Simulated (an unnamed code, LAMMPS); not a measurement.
# Site preference of F in place of O in glassy 85GeO2-15Li2O (mol %) (78 atoms)

Aim: make F in place of O at several sites of glassy 85GeO2-15Li2O (mol %) (78 atoms), relax each, and compare their energies.

Main program and level: unnamed code; Kohn-Sham DFT, PBE, PAW (set soft_2), plane waves.

### 1. The starting structure

The cell holds 78 atoms: 22 Ge, 8 Li and 48 O. Cell: a = 10.336 Å, b = 10.336 Å, c = 10.336 Å, α = 90.0°, β = 90.0°, γ = 90.0°. 78 atoms (22 Ge, 8 Li, 48 O) placed at random at 3.6 g/cm³, melted at 4000 K for 10 ps at fixed volume with the Morse and Coulomb pair potential with partial charges (Pedone, Malavasi, Menziani, Cormack and Segre, J. Phys. Chem. B 110, 11780 (2006)). Quenched from 4000 K to 300 K at 100 K/ps and fixed volume, held 10 ps at zero pressure.

Limits known from the start: The quench rate of 100 K/ps is orders of magnitude faster than experiment, which tends to freeze in extra defects. The network of bonds at the start is that of the classical potential that made the cell, and needn't be the one that DFT or experiment would give. Only the Γ point is sampled, in a cell whose shortest periodic width is 10 Å.

### 2. Single point at the start

A single point comes first, to see the forces before anything moves.

The input, input.yaml:

```yaml
crystal:
  lattice:
    - [10.33575, 0.0, 0.0]
    - [0.0, 10.33575, 0.0]
    - [0.0, 0.0, 10.33575]
  atoms:
    - { symbol: Ge, position: [0.70022, 0.31351, 0.93634] }
    - { symbol: Ge, position: [0.90353, 0.42634, 0.36374] }
    - { symbol: Ge, position: [0.94295, 0.6693, 0.15823] }
    - { symbol: Ge, position: [0.3554, 0.99261, 0.88662] }
    - { symbol: Ge, position: [0.85461, 0.07057, 0.4968] }
    - { symbol: Ge, position: [0.68267, 0.76603, 0.72791] }
    - { symbol: Ge, position: [0.17741, 0.45056, 0.85134] }
    - { symbol: Ge, position: [0.01561, 0.9914, 0.7551] }
    - { symbol: Ge, position: [0.77271, 0.9128, 0.23423] }
    - { symbol: Ge, position: [0.99751, 0.67694, 0.70973] }
    - { symbol: Ge, position: [0.99271, 0.21635, 0.99442] }
    - { symbol: Ge, position: [0.53904, 0.68907, 0.18036] }
    - { symbol: Ge, position: [0.22059, 0.6105, 0.4793] }
    - { symbol: Ge, position: [0.35733, 0.92626, 0.30531] }
    - { symbol: Ge, position: [0.25607, 0.20489, 0.69875] }
    - { symbol: Ge, position: [0.49072, 0.56445, 0.89541] }
    - { symbol: Ge, position: [0.76288, 0.36327, 0.62494] }
    - { symbol: Ge, position: [0.34416, 0.29619, 0.4263] }
    - { symbol: Ge, position: [0.424, 0.83712, 0.60552] }
    - { symbol: Ge, position: [0.09345, 0.1462, 0.295] }
    - { symbol: Ge, position: [0.60723, 0.37932, 0.24797] }
    - { symbol: Ge, position: [0.66916, 0.00458, 0.94671] }
    - { symbol: Li, position: [0.10058, 0.92039, 0.10441] }
    - { symbol: Li, position: [0.16053, 0.75599, 0.92244] }
    - { symbol: Li, position: [0.24818, 0.69241, 0.17325] }
    - { symbol: Li, position: [0.06512, 0.84115, 0.34142] }
    - { symbol: Li, position: [0.58198, 0.10154, 0.3859] }
    - { symbol: Li, position: [0.87619, 0.50035, 0.90572] }
    - { symbol: Li, position: [0.50874, 0.14378, 0.1117] }
    - { symbol: Li, position: [0.4747, 0.53811, 0.61262] }
    - { symbol: O, position: [0.55579, 0.66568, 0.77792] }
    - { symbol: O, position: [0.79172, 0.20733, 0.56664] }
    - { symbol: O, position: [0.06109, 0.56492, 0.81845] }
    - { symbol: O, position: [0.91151, 0.82537, 0.22857] }
    - { symbol: O, position: [0.33366, 0.14982, 0.83562] }
    - { symbol: O, position: [0.24053, 0.21179, 0.34064] }
    - { symbol: O, position: [0.54495, 0.53592, 0.24091] }
    - { symbol: O, position: [0.3968, 0.90393, 0.74826] }
    - { symbol: O, position: [0.74352, 0.99302, 0.09372] }
    - { symbol: O, position: [0.61917, 0.30274, 0.10573] }
    - { symbol: O, position: [0.00152, 0.3031, 0.33302] }
    - { symbol: O, position: [0.20207, 0.97905, 0.25767] }
    - { symbol: O, position: [0.08886, 0.63419, 0.58062] }
    - { symbol: O, position: [0.19494, 0.35579, 0.71406] }
    - { symbol: O, position: [0.66301, 0.78639, 0.21967] }
    - { symbol: O, position: [0.99522, 0.06563, 0.4039] }
    - { symbol: O, position: [0.70927, 0.88648, 0.8387] }
    - { symbol: O, position: [0.90116, 0.98249, 0.63408] }
    - { symbol: O, position: [0.35212, 0.68912, 0.57107] }
    - { symbol: O, position: [0.08721, 0.68713, 0.07749] }
    - { symbol: O, position: [0.48391, 0.02047, 0.26181] }
    - { symbol: O, position: [0.23268, 0.92216, 0.96581] }
    - { symbol: O, position: [0.93245, 0.56477, 0.28403] }
    - { symbol: O, position: [0.03417, 0.14481, 0.1382] }
    - { symbol: O, position: [0.58632, 0.43099, 0.90391] }
    - { symbol: O, position: [0.40945, 0.78399, 0.23741] }
    - { symbol: O, position: [0.59391, 0.82189, 0.59826] }
    - { symbol: O, position: [0.98805, 0.08571, 0.88443] }
    - { symbol: O, position: [0.75341, 0.00602, 0.37969] }
    - { symbol: O, position: [0.0545, 0.82824, 0.76393] }
    - { symbol: O, position: [0.49628, 0.00085, 0.97307] }
    - { symbol: O, position: [0.68798, 0.15621, 0.88725] }
    - { symbol: O, position: [0.33044, 0.51551, 0.86901] }
    - { symbol: O, position: [0.61247, 0.41517, 0.59164] }
    - { symbol: O, position: [0.14454, 0.08095, 0.68529] }
    - { symbol: O, position: [0.85906, 0.31092, 0.01218] }
    - { symbol: O, position: [0.49729, 0.66477, 0.01929] }
    - { symbol: O, position: [0.27856, 0.4556, 0.44965] }
    - { symbol: O, position: [0.74978, 0.37866, 0.31542] }
    - { symbol: O, position: [0.1138, 0.33174, 0.94572] }
    - { symbol: O, position: [0.48376, 0.3098, 0.34076] }
    - { symbol: O, position: [0.8774, 0.4427, 0.52887] }
    - { symbol: O, position: [0.79578, 0.37038, 0.79048] }
    - { symbol: O, position: [0.82732, 0.62381, 0.04886] }
    - { symbol: O, position: [0.1807, 0.69801, 0.3453] }
    - { symbol: O, position: [0.82955, 0.6959, 0.69662] }
    - { symbol: O, position: [0.37053, 0.91824, 0.46982] }
    - { symbol: O, position: [0.35638, 0.22094, 0.56832] }
kpoints:
  mp_grid: { grid: [1, 1, 1] }
hamiltonian:
  xc: pbe
scf:
  occupations: { method: fixed }
output:
  forces: true
```

Started as:

```sh
dft run input.yaml --threads 4 --pin off --max-ram 8192MiB --backend cpu --events-out ev --progress --plain --runs-dir out
```

Numbers of over 12 decimals in the logs are rounded to 6 here.

The log of the run:

```text
Engine: dft, aarch64-unknown-linux-gnu
Pseudopotentials: kind: paw
Pseudopotential: Ge, paw, valence charge 14, recommended cutoff 420 eV (normal), Ge.paw
Pseudopotential: Li, paw, valence charge 3, recommended cutoff 420 eV (normal), Li.paw
Pseudopotential: O, paw, valence charge 6, recommended cutoff 420 eV (normal), O.paw
[... 5 lines on functional and potentials left out ...]
Crystal: 78 atoms, lattice volume = 1104.145 Å³
Basis set: ecut = 420 eV, 21631 PW (Γ), exchange–correlation on 144×144×144 points (8 copies of the dense FFT grid, shifted against one another)
Bands: 388, of which v1, the nominal top of the filled ones, is band 310 counted from 1 (309 counted from 0)
Symmetry: 1 space group operations
Space group: P1 (ITA 1), of the structure as read, at distance tolerance 1.0e-4 Å
k-points: 1
[... 7 lines on functional and potentials left out ...]
Initial density: superposition of atomic densities (neutral atoms: chi_scale 0, normalization atom), corrected by the library's trained network
Initial wavefunctions: pseudopotential atomic-orbital guess
Functional: x = pbe(κ = 0.804, μ = 0.219515), c = pbe(β = 0.066725)
SCF iter   1: F=—  HF=-123360.847652 eV  |F-HF|=—  |Δ(HF+E_count)|=         —  Δρ=3.10e-3  dr2=1.57e-1  ethr=1.77e-3  ⟨swp⟩=5.0  Hψ=1289  notcnv=0  defer=76
preconditioner: auto → Resta (q_TF=auto, 2.478 Å⁻¹)  ε∞=2.7  [insulator: Δε(μ)=1.141 eV  Ē_g=20.919 eV  n_scr=256 (ndim 8)  ℏωp=27.5 eV  f_vac=0.232  ε∞_Penn≈2.7]
SCF iter   2: F=—  HF=-123360.822008 eV  |F-HF|=—  |Δ(HF+E_count)|=   2.56e-2  Δρ=1.79e-3  dr2=3.47e-2  ethr=2.53e-5  ⟨swp⟩=2.0  Hψ=563  notcnv=0  defer=76
SCF iter   3: F=—  HF=-123360.817976 eV  |F-HF|=—  |Δ(HF+E_count)|=   4.03e-3  Δρ=7.48e-4  dr2=1.11e-2  ethr=5.59e-6  ⟨swp⟩=3.0  Hψ=468  notcnv=0  defer=76
SCF iter   4: F=—  HF=-123360.816386 eV  |F-HF|=—  |Δ(HF+E_count)|=   1.59e-3  Δρ=3.32e-4  dr2=1.28e-3  ethr=1.79e-6  ⟨swp⟩=3.0  Hψ=515  notcnv=0  defer=76
SCF iter   5: F=—  HF=-123360.816342 eV  |F-HF|=—  |Δ(HF+E_count)|=   4.31e-5  Δρ=1.64e-4  dr2=2.92e-4  ethr=2.07e-7  ⟨swp⟩=2.0  Hψ=512  notcnv=0  defer=76
SCF iter   6: F=—  HF=-123360.816387 eV  |F-HF|=—  |Δ(HF+E_count)|=   4.44e-5  Δρ=4.83e-5  dr2=2.56e-5  ethr=4.71e-8  ⟨swp⟩=2.0  Hψ=470  notcnv=0  defer=73
SCF iter   7: F=—  HF=-123360.817451 eV  |F-HF|=—  |Δ(HF+E_count)|=   1.06e-3  Δρ=2.31e-5  dr2=5.27e-6  ethr=4.13e-9  ⟨swp⟩=2.0  Hψ=697  notcnv=0  defer=73
SCF iter   8: F=—  HF=-123360.817454 eV  |F-HF|=—  |Δ(HF+E_count)|=   2.96e-6  Δρ=8.68e-6  dr2=8.33e-7  ethr=8.50e-10  ⟨swp⟩=2.0  Hψ=470  notcnv=0  defer=73
SCF iter   9: F=—  HF=-123360.817455 eV  |F-HF|=—  |Δ(HF+E_count)|=   3.19e-7  Δρ=3.27e-6  dr2=1.20e-7  ethr=1.34e-10  ⟨swp⟩=2.0  Hψ=606  notcnv=0  defer=73
SCF iter  10: F=-123360.817455 eV  HF=-123360.817455 eV  |F-HF|=8.29e-9  |Δ(HF+E_count)|=   9.26e-8  Δρ=1.48e-6  dr2=2.65e-8  ethr=1.61e-11  ⟨swp⟩=4.0  Hψ=909  notcnv=0
SCF 1 converged in 10 iterations: F = -123360.817455 eV  dr2 = 2.65e-8
  greatest PAW one-centre occupation: 1.000 electrons in one spin orbital (limit 2), on the Li atom at site 24 (counted from 0), in its partial waves of l = 0
SCF converged after 10 iterations
Free energy (F): -123360.817455 eV
Harris-Foulkes:  -123360.817455 eV  (|F-HF|=8.29e-9)
Internal energy: -123360.817455 eV  (E = F + TS)
E sigma→0 (E₀):  -123360.817455 eV
Fermi energy:    4.704541 eV
--- Per-component energies (eV) ---
  E_band       = -6391.607565
  E_kinetic    = 11102.725373
  E_local      = -91980.469609  (includes V_loc(G=0)·N_el)
  E_nonlocal   = 11447.054782
  E_hartree    = 39020.259349
  E_xc         = -5259.543679
  E_vxc        = -6018.059496  (∫ρ·V_xc dr)
  E_paw        = -52377.661654  (= ΣΔE_a)
  E_vpaw       = -8983.507885  (= ΣTr[D̂ρ^β])
  E_aug_tail   = 0.128270  (compensation charges beyond the density's cutoff)
  E_ewald      = -35313.310287
  E_smearing   = -0.000000  (= −TS)
  E_closure    = -0.000000  (closes the sum)
  Σ components = -123360.817455   (vs F -123360.817455, Δ=0.00e0)
--- Forces (eV/Å), atoms counted from 1 ---
  atom   1  Ge     1.11990940     0.85396354     0.71147083
  atom   2  Ge    -0.96166482    -0.51688914     0.72160306
  atom   3  Ge    -1.23568192    -1.37745479    -3.00481398
  atom   4  Ge    -0.68651286    -0.67060521    -0.71360345
  atom   5  Ge     1.67618109     1.52423320     1.15909794
  atom   6  Ge    -0.72887056    -0.05129649     0.47348564
  atom   7  Ge     0.33611778    -1.20792501    -0.84540652
  atom   8  Ge     1.62301184     1.09462862    -2.08379598
  atom   9  Ge    -2.24296760    -0.97107478     0.85652901
  atom  10  Ge    -0.44448977     0.69771174    -0.90416470
  atom  11  Ge     0.87871604     0.87216022    -0.89220575
  atom  12  Ge    -0.34112996     0.44102458     0.15252782
  atom  13  Ge     0.93942212     1.20306758    -0.82237917
  atom  14  Ge     0.15480647     1.61342137    -0.69933110
[...]
atom  77  O     -0.28948172     1.01184503     1.98894281
  atom  78  O      1.76256775    -1.54552612     1.42654379
  max |Σ_I F_I| component: 2.28e-5 eV/Å
```

Run time: 9.4 s. Hardware: 4 threads of Arm Neoverse V2, shared host; peak memory 1.4 GiB.

The column dr2 measures how far the density is from self-consistency, as an energy; F and HF (Harris–Foulkes) agree once it is small.

The r.m.s. force at the start is 1.1 eV/Å.

### 3. Relaxation

With the cell held, the atoms are moved downhill towards a nearby minimum.

The input, input.yaml:

```yaml
crystal:
  lattice:
    - [10.33575, 0.0, 0.0]
    - [0.0, 10.33575, 0.0]
    - [0.0, 0.0, 10.33575]
  atoms:
    [... the 78 atom lines of step 2 ...]
kpoints:
  mp_grid: { grid: [1, 1, 1] }
hamiltonian:
  xc: pbe
scf:
  occupations: { method: fixed }
output:
  forces: true
relax:
  f_tol: 0.05
  max_steps: 120
```

The log of the run:

```text
[...]
Crystal: 78 atoms, lattice volume = 1104.145 Å³
Basis set: ecut = 420 eV, 21631 PW (Γ), exchange–correlation on 144×144×144 points (8 copies of the dense FFT grid, shifted against one another)
Bands: 388, of which v1, the nominal top of the filled ones, is band 310 counted from 1 (309 counted from 0)
Symmetry: 1 space group operations
[...]
k-points: 1
[...]
SCF iter   1: F=—  HF=-123360.847653 eV  |F-HF|=—  |Δ(HF+E_count)|=         —  Δρ=3.10e-3  dr2=1.57e-1  ethr=1.77e-3  ⟨swp⟩=5.0  Hψ=1289  notcnv=0  defer=76
[...]
SCF iter   5: F=—  HF=-123360.817417 eV  |F-HF|=—  |Δ(HF+E_count)|=   5.40e-5  Δρ=1.64e-4  dr2=2.92e-4  ethr=2.07e-7  ⟨swp⟩=2.0  Hψ=512  notcnv=0  defer=76
SCF iter   6: F=-123360.817444 eV  HF=-123360.817443 eV  |F-HF|=1.12e-6  |Δ(HF+E_count)|=   2.59e-5  Δρ=4.84e-5  dr2=2.57e-5  ethr=1.01e-8  ⟨swp⟩=2.0  Hψ=1168  notcnv=0
SCF 1 converged in 6 iterations: F = -123360.817444 eV  dr2 = 2.57e-5
[...]
relax step   1: F+E_penalty+E_count = -123360.81744401 eV  Δ(F+E_penalty+E_count) = +0.000e0 eV  max|allowed force component| = 3.825e0 eV/Å  Δτ_max = 0.0000 Å  (6 SCF iters, dr2 threshold 6.25e-5 eV, accepted)
[...]
relax step   2: F+E_penalty+E_count = -123366.05979276 eV  Δ(F+E_penalty+E_count) = -5.242e0 eV  max|allowed force component| = 2.635e0 eV/Å  Δτ_max = 0.1943 Å  (7 SCF iters, dr2 threshold 1.00e-4 eV, accepted)
[...]
relax step   3: F+E_penalty+E_count = -123369.18883182 eV  Δ(F+E_penalty+E_count) = -3.129e0 eV  max|allowed force component| = 6.503e-1 eV/Å  Δτ_max = 0.1926 Å  (7 SCF iters, dr2 threshold 1.00e-4 eV, accepted)
relax step   4: F+E_penalty+E_count = -123369.79810995 eV  Δ(F+E_penalty+E_count) = -6.093e-1 eV  max|allowed force component| = 3.688e-1 eV/Å  Δτ_max = 0.2000 Å  (8 SCF iters, dr2 threshold 2.64e-5 eV, accepted)
relax step   5: F+E_penalty+E_count = -123370.10541693 eV  Δ(F+E_penalty+E_count) = -3.073e-1 eV  max|allowed force component| = 3.240e-1 eV/Å  Δτ_max = 0.1947 Å  (8 SCF iters, dr2 threshold 8.50e-6 eV, accepted)
relax step   6: F+E_penalty+E_count = -123370.29533517 eV  Δ(F+E_penalty+E_count) = -1.899e-1 eV  max|allowed force component| = 2.809e-1 eV/Å  Δτ_max = 0.2000 Å  (8 SCF iters, dr2 threshold 3.38e-5 eV, accepted)
relax step   7: F+E_penalty+E_count = -123370.37016650 eV  Δ(F+E_penalty+E_count) = -7.483e-2 eV  max|allowed force component| = 1.924e-1 eV/Å  Δτ_max = 0.0971 Å  (7 SCF iters, dr2 threshold 5.93e-5 eV, accepted)
relax step   8: F+E_penalty+E_count = -123370.40341926 eV  Δ(F+E_penalty+E_count) = -3.325e-2 eV  max|allowed force component| = 1.562e-1 eV/Å  Δτ_max = 0.0504 Å  (6 SCF iters, dr2 threshold 1.74e-5 eV, accepted)
relax step   9: F+E_penalty+E_count = -123370.42329195 eV  Δ(F+E_penalty+E_count) = -1.987e-2 eV  max|allowed force component| = 7.778e-2 eV/Å  Δτ_max = 0.0606 Å  (6 SCF iters, dr2 threshold 1.14e-5 eV, accepted)
relax step  10: F+E_penalty+E_count = -123370.43396344 eV  Δ(F+E_penalty+E_count) = -1.067e-2 eV  max|allowed force component| = 7.485e-2 eV/Å  Δτ_max = 0.0498 Å  (8 SCF iters, accepted)
relax step  11: F+E_penalty+E_count = -123370.44160424 eV  Δ(F+E_penalty+E_count) = -7.641e-3 eV  max|allowed force component| = 6.240e-2 eV/Å  Δτ_max = 0.0415 Å  (8 SCF iters, accepted)
relax step  12: F+E_penalty+E_count = -123370.44659620 eV  Δ(F+E_penalty+E_count) = -4.992e-3 eV  max|allowed force component| = 4.049e-2 eV/Å  Δτ_max = 0.0334 Å  (6 SCF iters, dr2 threshold 2.71e-6 eV, accepted)
[...]
relax step  13: F+E_penalty+E_count = -123370.44659662 eV  Δ(F+E_penalty+E_count) = -4.189e-7 eV  max|allowed force component| = 4.042e-2 eV/Å  Δτ_max = 0.0000 Å  (4 SCF iters, accepted)
SCF converged after 4 iterations
Free energy (F): -123370.446597 eV
[...]
Internal energy: -123370.446597 eV  (E = F + TS)
E sigma→0 (E₀):  -123370.446597 eV
Fermi energy:    4.095915 eV
[...]
Σ components = -123370.446597   (vs F -123370.446597, Δ=0.00e0)
--- Forces (eV/Å), atoms counted from 1 ---
  atom   1  Ge     0.01884658     0.02358018     0.01038560
  atom   2  Ge     0.00814546    -0.01490027    -0.02785932
  atom   3  Ge    -0.00176054     0.03580177    -0.00660631
  atom   4  Ge     0.01029023     0.02205979     0.01473168
[...]
atom  78  O     -0.01500584     0.00758605     0.00479888
  max |Σ_I F_I| component: 5.56e-5 eV/Å
--- Relaxed structure (13 steps of the walk, 13 accepted, 0 SCFs on fresh bases) ---
  F+E_penalty+E_count = -123370.44659662 eV   max|allowed force component| = 4.042e-2 eV/Å
  atoms:
    - { symbol: Ge, position: [0.692626, 0.300764, 0.927030] }
    - { symbol: Ge, position: [0.905926, 0.433256, 0.362685] }
    - { symbol: Ge, position: [0.944118, 0.680854, 0.158826] }
    - { symbol: Ge, position: [0.355959, 0.991148, 0.872666] }
[...]
- { symbol: O, position: [0.345122, 0.217594, 0.529792] }
```

The job ended after 96 s (4 threads; peak memory 1.4 GiB; 6.1 min of CPU time).

The relaxation converged after 13 steps, 9.63 eV below its start, with a largest force component of 0.040 eV/Å.

(Continued in part 2 of 3.)

[Logs are printed without paths, hosts, clocks, repeated set-up lines and the standing remarks that a program may print on its own settings, such as how far it seeks lower states.]

[Hosts, paths, dates, database ids (printed as entryN), source tags and the programs' standing remarks are cut or masked in the printed files.]
